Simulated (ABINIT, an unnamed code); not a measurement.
# CsBr (Pm-3m): bands and cutoff in G0W0 with ABINIT, part 2 of 2

Aim: raise bands and screening cutoff together for CsBr (Pm-3m) and follow gap.

ABINIT 10.8.3.22 (patched build); PBE and many-body steps on it, plane waves. Known limits of the many-body steps: not at the basis limit; no spin-orbit coupling; coarse k mesh.

So far. Step 3 (Screening, 2×2×2 mesh, 23 bands, screening to 62.6 eV): Local fields lower ε∞ by 13 %. On a Γ-centred mesh this coarse the value itself is usually too large, while a short band sum pulls it down. Step 4 (23 bands, 62.6 eV): The gap on the mesh goes from 4.53 eV to 6.35 eV, a correction of +1.82 eV.

The database entry behind the starting cell differs from later determinations by our own check (0.1 to 0.3 % short, probably kX units), so it need not match the best structure at ambient conditions.

## (6) 60 bands, 114.3 eV

This step: G0W0 on PBE, plane waves, norm-conserving pseudopotentials.

run.abi

```
acell 3*1.0 Angstrom
rprim 
  4.286000000000 0.000000000000 0.000000000000
  0.000000000000 4.286000000000 0.000000000000
  0.000000000000 0.000000000000 4.286000000000
ntypat 2
znucl 55 35
natom 2
typat 1 2
xred 
  0.000000000000 0.000000000000 0.000000000000
  0.500000000000 0.500000000000 0.500000000000
pp_dirpath "pseudos"
pseudos "Cs.upf, Br.upf"
ecut 19
ngkpt 2 2 2
nshiftk 1
shiftk 0 0 0
kptopt 1
chksymbreak 0
istwfk *1
occopt 1
irdwfk 1
optdriver 4
nband 60
gwcalctyp 0
ecutsigx 19
symsigma 1
nkptgw 1
kptgw 
  0.0000000000 0.0000000000 0.0000000000
bdgw 
  6 11
ecuteps 4.2
irdscr 1
ppmodel 1
indata_prefix "in"
outdata_prefix "out"
tmpdata_prefix "tmp"
```

On the command line:

```
> abinit run.abi > log
```

Numbers of over 12 decimals in the logs are rounded to 6 here.

Log:

```text
.Version 10.8.3.22 of ABINIT. v10.8.2 released Aug 2026.

 Symmetries : space group Pm -3 m (#221); Bravais cP (primitive cubic)
[... echo of the input left out ...]
== DATASET  1 ==================================================================
-   mpi_nproc: 1, omp_nthreads: -1 (-1 if OMP is not activated)

--- !DatasetInfo
iteration_state: {dtset: 1, }
dimensions: {natom: 2, nkpt: 4, mband: 60, nsppol: 1, nspinor: 1, nspden: 1, mpw: 2176, }
cutoff_energies: {ecut:  19.0, pawecutdg:  -1.0, }
electrons: {nelect:   1.60000000E+01, charge:   0.00000000E+00, occopt:   1.00000000E+00, tsmear:   1.00000000E-02, }

 SIGMA: Calculation of the GW corrections

 Based on a program developped by R.W. Godby, V. Olevano, G. Onida, and L. Reining.
 Incorporated in ABINIT by V. Olevano, G.-M. Rignanese, and M. Torrent.
.Using double precision arithmetic ; gwpc =  8

[... cell and pseudopotentials left out ...]
--------------------------------------------------------------------------------

 ==== K-mesh for the wavefunctions ====
 Number of points in the irreducible wedge :     4
[... list of points left out ...]
 Together with 48 symmetry operations and time-reversal symmetry
 yields     8 points in the full Brillouin Zone.

 ==== Q-mesh for screening function ====
 Number of points in the irreducible wedge :     4
[... list of points left out ...]
 Together with 48 symmetry operations and time-reversal symmetry
 yields     8 points in the full Brillouin Zone.

 vcoul_init : cutoff-mode = AUXILIARY_FUNCTION
 q-points for optical limit:   1
     1)      0.000010    0.000020    0.000030
 setmesh: FFT mesh size selected  =    32x   32x   32
          total number of points  =        32768

 Number of electrons calculated from density =   16.0000; Expected =   16.0000
[...]
number of k-points in BZ                            8
 number of q-points in BZ                            8
 number of frequencies for dSigma/dE                 9
 frequency step for dSigma/dE [eV]                0.25
 number of omega for Sigma on real axis              0
 max omega for Sigma on real axis  [eV]           0.00
 zcut for avoiding poles [eV]                     0.10

 EPSILON^-1 parameters (SCR file):
 dimension of the eps^-1 matrix on file            203
 dimension of the eps^-1 matrix used               203
 number of plane-waves for wavefunctions          2103
 number of bands                                    60
 number of q-points in IBZ                           4
 number of frequencies                               2
 number of real frequencies                          1
 number of imag frequencies                          1

 matrix elements of self-energy operator (all in [eV])

 Perturbative Calculation

--- !SelfEnergy_ee
iteration_state: {dtset: 1, }
kpoint     : [   0.000,    0.000,    0.000, ]
spin       : 1
KS_gap     :    4.527
QP_gap     :    6.265
Delta_QP_KS:    1.738
data: !SigmaeeData |
     Band     E0 <VxcDFT>   SigX SigC(E0)      Z dSigC/dE  Sig(E)    E-E0       E
        6   1.366 -12.789 -16.375   2.444   0.816  -0.225 -13.721  -0.932   0.433
        7   1.366 -12.789 -16.375   2.444   0.816  -0.225 -13.721  -0.932   0.433
        8   1.366 -12.789 -16.375   2.444   0.816  -0.225 -13.721  -0.932   0.433
        9   5.892  -7.224  -3.143  -3.134   0.851  -0.175  -6.418   0.806   6.699
       10   6.295  -7.280  -3.266  -2.999   0.845  -0.183  -6.421   0.858   7.153
       11   6.295  -7.280  -3.266  -2.999   0.845  -0.183  -6.421   0.858   7.153

== END DATASET(S) ==============================================================
================================================================================

 -outvars: echo values of variables after computation  --------
           etotal      0.0000000000E+00
            nband          60
             nkpt           4
          spgroup         221
 [... the other variables as echoed above ...]

 Calculation completed.
```

Numbers from this step:

```
G0W0 gap on the points computed              : 6.266 eV
starting gap on the mesh                     : 4.527 eV
k of the valence top                         : 0, 0, 0
k of the conduction bottom                   : 0, 0, 0
Z at the valence top                         : 0.816
Z at the conduction bottom                   : 0.851
least direct G0W0 gap on the computed points : 6.266 eV
```

Against G0W0 in ABINIT (2×2×2 mesh, 23 bands, screening to 62.6 eV, Godby-Needs plasmon pole), the gap moves by −0.081 eV.

## (7) Screening, 2×2×2 mesh, 135 bands, screening to 176.9 eV

This step: RPA screening on PBE, plane waves, norm-conserving pseudopotentials.

Changes to run.abi since step 6:

```diff
@@ -23,15 +23,8 @@
 irdwfk 1
-optdriver 4
-nband 60
-gwcalctyp 0
-ecutsigx 19
-symsigma 1
-nkptgw 1
-kptgw 
-  0.0000000000 0.0000000000 0.0000000000
-bdgw 
-  6 11
-ecuteps 4.2
-irdscr 1
-ppmodel 1
+optdriver 3
+nband 135
+ecuteps 6.5
+inclvkb 2
+awtr 1
+symchi 1
 indata_prefix "in"
```

On the command line:

```
> abinit run.abi > log
```

Log:

```text
.Version 10.8.3.22 of ABINIT. v10.8.2 released Aug 2026.

 Symmetries : space group Pm -3 m (#221); Bravais cP (primitive cubic)
[... echo of the input left out ...]
== DATASET  1 ==================================================================
-   mpi_nproc: 1, omp_nthreads: -1 (-1 if OMP is not activated)

--- !DatasetInfo
iteration_state: {dtset: 1, }
dimensions: {natom: 2, nkpt: 4, mband: 135, nsppol: 1, nspinor: 1, nspden: 1, mpw: 2176, }
cutoff_energies: {ecut:  19.0, pawecutdg:  -1.0, }
[...]
--------------------------------------------------------------------------------
[... chi0 elements left out ...]
 For q-point:  0.000010 0.000020 0.000030
  dielectric constant =   3.3764
  dielectric constant without local fields =   3.9780

  Average fulfillment of the sum rule on Im[epsilon] for q-point    1 :     89.04  [%]
[... wings left out ...]
  q-point number  2        q = ( 0.500000, 0.000000, 0.000000) [r.l.u.]
--------------------------------------------------------------------------------
[... chi0 elements left out ...]
  Average fulfillment of the sum rule on Im[epsilon] for q-point    2 :     95.28  [%]

 [... 2 further q-points ...]
```

This step gave:

- ε∞ with local fields, on this mesh, along the program's q direction: 3.376
- the same without local fields: 3.978
- plasma frequency: 16.74 eV
- plane waves in the screening matrix: 437

## (8) 135 bands, 176.9 eV

This step: G0W0 on PBE, plane waves, norm-conserving pseudopotentials.

Changes to run.abi since step 7:

```diff
@@ -23,8 +23,15 @@
 irdwfk 1
-optdriver 3
+optdriver 4
 nband 135
+gwcalctyp 0
+ecutsigx 19
+symsigma 1
+nkptgw 1
+kptgw 
+  0.0000000000 0.0000000000 0.0000000000
+bdgw 
+  6 11
 ecuteps 6.5
-inclvkb 2
-awtr 1
-symchi 1
+irdscr 1
+ppmodel 1
 indata_prefix "in"
```

On the command line:

```
> abinit run.abi > log
```

Log:

```text
.Version 10.8.3.22 of ABINIT. v10.8.2 released Aug 2026.

 Symmetries : space group Pm -3 m (#221); Bravais cP (primitive cubic)
[... echo of the input left out ...]
== DATASET  1 ==================================================================
-   mpi_nproc: 1, omp_nthreads: -1 (-1 if OMP is not activated)

--- !DatasetInfo
iteration_state: {dtset: 1, }
dimensions: {natom: 2, nkpt: 4, mband: 135, nsppol: 1, nspinor: 1, nspden: 1, mpw: 2176, }
cutoff_energies: {ecut:  19.0, pawecutdg:  -1.0, }
[...]
9   5.892  -7.224  -3.143  -3.357   0.848  -0.179  -6.609   0.615   6.507
       10   6.295  -7.280  -3.266  -3.218   0.843  -0.186  -6.609   0.671   6.966
       11   6.295  -7.280  -3.266  -3.218   0.843  -0.186  -6.609   0.671   6.966

== END DATASET(S) ==============================================================
================================================================================

 -outvars: echo values of variables after computation  --------
           etotal      0.0000000000E+00
            nband         135
             nkpt           4
          spgroup         221
 [... the other variables as echoed above ...]

 Calculation completed.
```

This step gave:

```
G0W0 gap on the points computed              : 6.400 eV
starting gap on the mesh                     : 4.527 eV
k of the valence top                         : 0, 0, 0
k of the conduction bottom                   : 0, 0, 0
least direct G0W0 gap on the computed points : 6.400 eV
```

Against G0W0 in ABINIT (2×2×2 mesh, 60 bands, screening to 114.3 eV, Godby-Needs plasmon pole), the gap moves by +0.134 eV.

## (9) The runs together

| run | mesh | bands | screening cutoff (eV) | DFT gap (eV) | gap on the mesh (eV) | direct (eV) | ε∞ used |
| --- | --- | --- | --- | --- | --- | --- | --- |
| 23 bands, 62.6 eV | 2×2×2 | 23 | 62.6 | 4.527 | 6.347 | 6.347 | 3.37 |
| 60 bands, 114.3 eV | 2×2×2 | 60 | 114.3 | 4.527 | 6.266 | 6.266 | 3.38 |
| 135 bands, 176.9 eV | 2×2×2 | 135 | 176.9 | 4.527 | 6.400 | 6.400 | 3.38 |

## (10) Summary of results

```
23 bands, 62.6 eV   : 6.347 eV
60 bands, 114.3 eV  : 6.266 eV
135 bands, 176.9 eV : 6.400 eV
known limits        : not at the basis limit; no spin-orbit coupling; coarse k mesh
```

In words: From the first rung to the last the gap moves by +0.05 eV. The gap turns back along the series, so no limit is drawn from it. In the G0W0 runs levels were corrected at 1 k point alone, so a gap called «on the mesh» is the least over those, and an edge elsewhere would be missed. The 2×2×2 mesh is coarse for this cell, which bears on the long-range parts of exchange and screening. The many-body steps are scalar-relativistic: spin-orbit coupling is not in them.

[Paths, hosts, dates, memory and timing lines, banners, echoed tables and standing remarks are left out of the program output.]

[Logs are printed without paths, hosts, clocks, repeated set-up lines and the standing remarks that a program may print on its own settings, such as how far it seeks lower states.]

[Runs of the session that timed out or met a known fault of the program may be left out.]

[Hosts, paths, dates, database ids (printed as entryN), source tags and the programs' standing remarks are cut or masked in the printed files.]

[G0W0 gaps are taken among the corrected bands and points alone; a level outside them can change the order at an edge.]

[Where the unnamed code stands beside ABINIT at settings called matched, ABINIT's density can come from a denser mesh and the files from another edition; pairs whose starting gaps differed by over 0.03 eV were left out, so agreement reads better than it is.]
